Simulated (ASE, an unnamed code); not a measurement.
# ThTi2O6 (C2/m) (108 atoms): cost and accuracy of settings, part 3 of 3

One fixed geometry of ThTi2O6 (C2/m) (108 atoms) is solved on a ladder of settings. A setting counts as converged where the r.m.s. difference of forces stays under 1 % of the r.m.s. force.

unnamed code; Kohn-Sham DFT, PBE, norm-conserving pseudopotentials, plane waves.

The cell: 12 Th, 24 Ti and 72 O. The Brillouin zone is sampled at Γ only, in a cell whose shortest periodic width is 9 Å. No spin–orbit coupling is included.

So far. Step 5 (Dispersion D3(BJ)): Forces differ from the reference by 5.8 meV/Å r.m.s., 0.68 % of their size; the pressure by -3.0 GPa. Step 8 (Cutoff 1427 eV): Forces differ from the reference by 0.033 meV/Å r.m.s., 0.0039 % of their size, well within a tolerance of 1 %; the energy by -0.26 meV/atom.

### 10. What the reference run shows

The comparisons rest on this run, so its electronic structure is set out here.

Neighbours are counted within 2.64 Å (O-Ti), 3.18 Å (O-Th).

Length of the force by element and coordination:

```
element  coordination  atoms  mean length of the force (eV/Å)  spread  least  most
      O           all     72                             1.51   0.359  0.634  2.38
      O             3     48                             1.58   0.399  0.634  2.38
      O             4     24                             1.37   0.190  0.994  1.94
     Th           all     12                            0.722   0.305  0.136  1.27
     Ti           all     24                             1.38   0.424  0.685  2.56
```

Löwdin charges by element and coordination (they lack the spilled electrons, 0.023 e an atom on average):

```
element  coordination  atoms  mean charge (e)  spread   least    most
      O           all     72           -0.616  0.0655  -0.714  -0.523
      O             3     48           -0.573  0.0313  -0.622  -0.523
      O             4     24           -0.701  0.0076  -0.714  -0.686
     Th           all     12             1.21  0.0149    1.18    1.23
     Ti           all     24             1.34  0.0078    1.33    1.36
```

States in the cell by windows of 1 eV, zero at the Fermi level; the larger projections on atomic orbitals stand beside the total:

```
from (eV)  to (eV)  total   O p  Ti d  Th p   O s
      -18      -17   60.7   0.2   3.7   0.5  51.1
      -17      -16   14.2   0.9   0.1  11.9   1.1
      -16      -15   26.1   1.4   0.4  17.3   6.3
      -15      -14   31.7   1.3   0.6  19.0  10.0
      -14       -7    0.0   0.0   0.0   0.0   0.0
       -7       -6    1.6   1.2   0.3   0.0   0.0
       -6       -5   90.9  63.8  15.9   0.3   0.4
       -5       -4  111.9  82.7  18.6   1.4   0.9
       -4       -3   87.7  70.7   8.1   1.2   0.7
       -3       -2  110.6  98.7   4.3   0.9   0.5
       -2       -1   29.2  26.4   0.6   0.6   0.1
       -1        1    0.0   0.0   0.0   0.0   0.0
        1        2   26.3   2.2  22.1   0.0   0.1
        2        3  116.5  16.6  87.4   0.0   0.7
```

Between -26 and -18 eV lie 83 more states.

The stored curve holds about 648 of the 984 electrons; the rest, give or take the few that broadening carries across the Fermi level, lie in deeper levels below its range.

The levels nearest the highest filled one (over half full), pooled over k-points and spins:

```
level less the highest filled one (eV)  occupation
                                -0.174           2
                                -0.152           2
                                -0.106           2
                               -0.0727           2
                               -0.0183           2
                                     0           2
                                  3.18           0
                                  3.22           0
                                  3.24           0
                                  3.27           0
                                  3.36           0
                                  3.42           0
```

Valence density in the ac plane at fractional y = 0.000, with atoms of Th and Ti and O within 0.2 Å of it. It is the smooth field of the valence electrons, not physical close to the nuclei.

Ten even steps from '_' (0.01 × 1e0 e/Å³) to '@' (8.20 × 1e0 e/Å³), each cell a mean:
```
##++..__________..==++--__________________________::%%%%
..____________..==**++..__________________________..::::
..::::________..::..____________________________________
****--..::++++::________________________....__________--
==::..--%%**%%::____________________::++**--________..--
______--**==..__....______________..--++--..____..______
....__________--++**::____________________..++##**..____
++::________::++++--____________________..**%%##==..--++
--____________..________________________..::--..__::++++
__________________________________..::--::__________....
++++--..________________________..==++++::____________::
==@@++..________________________..----..__________..==%%
##++..__________..--++::__________________________::%%%%
..____________..==**++..__________________________..::::
..::::________..::::____________________________________
****--..::++==..______________________..::..__________--
==--..==%%####..____________________::++**--________..--
____..==**==..__......____________..--++--..__....______
..____________::++**--____________________..++####::____
++::________..==++--____________________..++@@##==..::++
--..____________________________________..::--..__::++++
____________________________________--==::..______......
++++--..________________________..==****::____________::
==@@++..________________________..::::..__________..==%%
```
Columns run along a (9.8 Å), rows up along c (14.1 Å). Atoms in or near the plane, at fractional coordinates: Th at (0.00, 0.00), Ti at (0.82, 0.19), Ti at (0.17, 0.30), O at (0.30, 0.21), O at (0.70, 0.29), O at (0.97, 0.16), O at (0.02, 0.34), O at (0.66, 0.06), O at (0.34, 0.44), Th at (0.00, 0.50), Ti at (0.81, 0.69), Ti at (0.18, 0.80), O at (0.30, 0.70), O at (0.70, 0.79) and more.

Electrostatic potential energy in the ac plane at fractional y = 0.000, with atoms of Th and Ti and O within 0.2 Å of it. With pseudopotentials it is smooth inside the atoms' cores, unlike the true potential.

Ten even steps from '_' (-107 eV) to '@' (17 eV), each cell a mean:
```
--==##%%@@@@@@@@@@**++##@@@@@@@@@@@@@@@@@@@@@@@@%%++..--
##%%@@@@@@@@@@@@**--++%%@@@@@@@@@@@@@@@@@@@@@@@@%%##++**
%%%%%%@@@@@@%%%%%%%%@@@@@@@@@@@@@@@@@@@@@@@@@@@@@@@@@@%%
----##%%##====##%%@@@@@@@@@@@@@@@@@@@@@@%%@@@@@@@@@@@@%%
**##%%**____::##@@@@@@@@@@@@@@@@@@@@%%==--##@@@@@@@@@@##
@@@@%%++--==##@@@@@@@@@@@@@@@@@@@@@@##++##%%%%%%%%%%@@@@
@@@@@@%%%%@@@@##==++%%@@@@@@@@@@@@@@@@@@@@##--..--##@@@@
++%%@@@@@@@@%%++++##@@@@@@@@@@@@@@@@@@@@##--__..++%%##==
##@@@@@@@@@@@@@@@@@@@@@@@@@@@@@@@@@@@@@@%%****##%%%%++==
%%%%%%%%@@@@@@@@@@@@@@@@@@@@@@@@@@@@####%%@@@@@@@@@@@@%%
--::==##%%@@@@@@@@@@@@@@@@@@@@@@@@**::++%%@@@@@@@@@@%%**
%%..--##@@@@@@@@@@@@@@@@@@@@@@@@@@####@@@@@@@@@@@@##==--
==--##%%@@@@@@@@@@****%%@@@@@@@@@@@@@@@@@@@@@@@@%%++..--
##%%@@@@@@@@@@@@**--++%%@@@@@@@@@@@@@@@@@@@@@@@@%%##++++
%%%%%%@@@@@@%%%%%%%%@@@@@@@@@@@@@@@@@@@@@@@@@@@@@@@@@@@@
----##%%**====##%%@@@@@@@@@@@@@@@@@@@@@@%%%%@@@@@@@@@@##
**##%%++____::##@@@@@@@@@@@@@@@@@@@@%%==--##@@@@@@@@@@##
@@@@%%++--++##@@@@%%@@@@@@@@@@@@@@@@##++##@@%%%%##%%@@@@
@@@@@@%%%%@@@@%%====##@@@@@@@@@@@@@@@@@@@@##==..::##%%@@
++%%@@@@@@@@@@**++##@@@@@@@@@@@@@@@@@@@@%%==____==%%##++
##@@@@@@@@@@@@@@@@@@@@@@@@@@@@@@@@@@@@@@%%****##%%%%++==
@@%%%%%%@@@@@@@@@@@@@@@@@@@@@@@@@@@@##**%%@@@@@@@@@@%%%%
----++##%%@@@@@@@@@@@@@@@@@@@@@@@@**::==%%@@@@@@@@@@%%**
##..--##@@@@@@@@@@@@@@@@@@@@@@@@@@%%%%@@@@@@@@@@@@##==--
```
Columns run along a (9.8 Å; values clipped at the 3rd and 97th percentile), rows up along c (14.1 Å). Atoms in or near the plane, at fractional coordinates: Th at (0.00, 0.00), Ti at (0.82, 0.19), Ti at (0.17, 0.30), O at (0.30, 0.21), O at (0.70, 0.29), O at (0.97, 0.16), O at (0.02, 0.34), O at (0.66, 0.06), O at (0.34, 0.44), Th at (0.00, 0.50), Ti at (0.81, 0.69), Ti at (0.18, 0.80), O at (0.30, 0.70), O at (0.70, 0.79) and more.

Mean Löwdin charges: O -0.62, Th +1.21, Ti +1.34 e. The largest share in the top eV of filled states is O p (91 % of the projected weight), and in the lowest eV of empty states Ti d (80 % of the projected weight).

### 11. Local order

Bonds and neighbours are counted at the geometry of the runs.

Density 6.08 g/cm³, 12.86 Å³ an atom.

Pair distribution functions g(r), in bins of 0.2 Å:

```
r (Å)  total   O-O  O-Ti  O-Th  Ti-Ti  Ti-Th  Th-Th
 1.70   0.18  0.00  0.61  0.00   0.00   0.00   0.00
 1.90   2.37  0.00  8.00  0.00   0.00   0.00   0.00
 2.10   0.88  0.00  2.96  0.00   0.00   0.00   0.00
 2.30   1.37  0.19  0.52  7.65   0.00   0.00   0.00
 2.50   0.22  0.28  0.00  0.66   0.00   0.00   0.00
 2.70   1.39  3.13  0.00  0.00   0.00   0.00   0.00
 2.90   1.60  3.11  0.00  1.47   0.00   0.00   0.00
 3.10   0.61  0.52  0.00  0.28   6.90   0.00   0.00
 3.30   0.74  1.65  0.00  0.00   0.18   0.00   0.00
 3.50   0.60  0.82  0.00  0.00   0.00   4.67   0.00
 3.70   0.95  0.24  1.49  0.50   0.68   5.62   1.09
 3.90   1.69  1.73  1.70  0.56   2.48   2.88   5.21
 4.10   0.63  0.08  1.04  1.83   0.00   0.24   0.00
 4.30   0.89  0.00  3.01  0.00   0.00   0.00   0.00
 4.50   1.10  0.77  0.96  3.22   0.00   0.00   0.00
 4.70   1.38  1.49  1.42  2.05   0.00   0.00   0.00
 4.90   1.17  1.07  1.40  1.20   1.92   0.00   0.00
 5.10   0.66  1.25  0.35  0.00   0.00   0.00   0.29
 5.30   1.37  1.53  0.34  0.86   4.79   3.02   6.33
 5.50   1.05  1.39  0.00  1.75   0.13   3.25   0.00
 5.70   0.37  0.33  0.74  0.00   0.00   0.00   0.00
 5.90   0.79  0.76  1.09  0.92   0.00   0.00   0.00
 6.10   1.32  1.62  0.87  2.02   0.62   0.30   0.00
 6.30   0.81  0.89  0.85  0.02   1.18   2.07   0.00
 6.50   0.86  0.62  1.54  0.01   0.40   2.19   0.18
 6.70   1.31  1.39  0.79  1.54   1.70   2.06   4.01
 6.90   0.66  0.40  1.34  0.52   0.12   0.00   0.16
 7.10   1.44  1.01  1.66  2.24   2.01   0.90   1.70
```

Bonds by pair of elements; cutoffs follow the first minimum of g(r), held within bounds set by covalent radii, and pairs that aren't listed don't count as bonded:

```
pair A-B  cutoff (Å)  bonds  mean length (Å)  spread (Å)  shortest (Å)  B about A  A about B
    O-Ti        2.64    144             1.97       0.131          1.78          2          6
    O-Th        3.18     96             2.51       0.266          2.29       1.33          8
```

How many atoms have how many bonded neighbours:

```
element  mean   3   4   6   8
      O  3.33  48  24   0   0
     Th     8   0   0   0  12
     Ti     6   0   0  24   0
```

Bond angles (no mean is given where the spread exceeds 20°):

```
  angle  count  mean (°)  spread (°)
 O-Ti-O    360         -           -
 O-Th-O    336         -           -
Th-O-Ti    168       109          17
Ti-O-Ti     96         -           -
Th-O-Th     24       108         1.1
```

Bond length by coordination (bonds to H left out):

```
element  coordination  atoms  mean bond length (Å)
      O             3     48                  2.13
      O             4     24                  2.26
```

For some of the pairs, g(r) has its first main peak near 2.84 Å (O-O), 1.89 Å (O-Ti), 2.36 Å (O-Th), 3.12 Å (Ti-Ti), 3.61 Å (Ti-Th) and 3.82 Å (Th-Th). Counting bonds as in the table, 67 % of O atoms have 3, all Th atoms have 8 and all Ti atoms have 6 bonded neighbours.

Local excerpt of 10 atoms (numbers count through the whole input) about Ti21, which bears the longest force; x, y, z are measured from there.

```
atom      x      y      z  distance (Å)  bonds  Löwdin charge (e)     Fx     Fy  Fz (eV/Å)
Ti21   0.00   0.00   0.00          0.00      6               1.34   1.77  -0.70       1.71
 O33  -0.62  -0.02  -1.70          1.81      3              -0.52  -0.49   0.51      -1.16
 O29   1.81  -0.01  -0.43          1.86      3              -0.61   0.94   0.10      -1.64
 O25  -0.27   1.91   0.13          1.93      4              -0.69  -1.24  -0.02       0.11
 O97  -0.20  -1.92   0.14          1.93      4              -0.70  -1.51   0.22       0.09
 O30   1.06  -0.02   1.82          2.10      3              -0.61  -1.01   0.19       1.39
 O28  -1.77  -0.02   1.22          2.14      4              -0.71   1.13   0.56      -0.08
Ti96  -2.07  -1.93   1.35          3.14      6               1.33  -0.78  -0.44      -1.18
Ti24  -2.09   1.91   1.35          3.14      6               1.35  -1.24  -0.05      -0.91
Ti22   2.85   0.01   1.35          3.15      6               1.35  -1.30  -0.55      -0.87
```

The column of bonds counts only the pairs O-Ti within 2.64 Å, O-Th within 3.18 Å; other neighbours, such as metal atoms beside each other in a compound, aren't counted, and periodic images can show an atom twice.

### 12. Outcome

| Quantity | Value |
| --- | --- |
| free energy per atom | -1185.2540 eV/atom |
| density | 6.08 g/cm³ |
| pressure | 4.23 GPa |
| r.m.s. force component | 0.8447 eV/Å |
| gap (highest filled to lowest empty level) | 3.181 eV |
| wall time of the 5 DFT runs | 8.4 min |

Tightening the reference moves its forces by 0.0039 % with a cutoff of 1427 eV, within the tolerance. No finished run tests a denser k-mesh on its own, so convergence there is open. Of the other numerical variants, cutoff 913 eV (0.69 %) stays within 1 % of the reference; cutoff 685 eV (10 %) lies over 1 %. The change to dispersion D3(BJ) moves the forces by 5.8 meV/Å r.m.s. (0.68 %).

The highest filled and lowest empty levels differ by 3.18 eV at Γ alone; the mesh holds the band edges only if they fold onto it, so the gap at this level can be narrower or closed. Counting bonds as in the table, 67 % of O atoms have 3, all Th atoms have 8 and all Ti atoms have 6 bonded neighbours.

**Limits.** The geometry starts from published positions, was displaced at random and isn't relaxed at this level: its force components are 0.84 eV/Å r.m.s. The stress is far from hydrostatic: its diagonal is 1.5, 4.6, 6.7 GPa, compression counted positive. The pressure of 4.2 GPa belongs to a cell and atoms that aren't relaxed at this level.

Measured cost of this study's runs, whether or not they are used above (ThTi2O6, 108 atoms), on shared hosts:

| program | run | level | k-mesh | cutoff | hardware | wall time |
| --- | --- | --- | --- | --- | --- | --- |
| ASE | building the cell | – | – | – | 1 thread of Intel Xeon at 2.80GHz (Skylake/Cascade Lake) | 0.66 s |
| unnamed code | SCF and DOS | PBE | 1×1×1 | 1142.9 eV | 4 threads of Intel Xeon Platinum 8488C (Sapphire Rapids) | 2.5 min |
| unnamed code | SCF | PBE | 1×1×1 | 685 eV | 4 threads of Intel Xeon Platinum 8488C (Sapphire Rapids) | 41 s |
| unnamed code | SCF | PBE | 1×1×1 | 913 eV | 4 threads of Intel Xeon Platinum 8488C (Sapphire Rapids) | 61 s |
| unnamed code | SCF | PBE+D3(BJ) | 1×1×1 | 1142.9 eV | 4 threads of Intel Xeon Platinum 8488C (Sapphire Rapids) | 87 s |
| unnamed code | SCF | PBE | 1×1×1 | 1427 eV | 4 threads of Intel Xeon Platinum 8488C (Sapphire Rapids) | 2.7 min |

[Logs are printed without paths, hosts, clocks, repeated set-up lines and the standing remarks that a program may print on its own settings, such as how far it seeks lower states.]

[Hosts, paths, dates, database ids (printed as entryN), source tags and the programs' standing remarks are cut or masked in the printed files.]
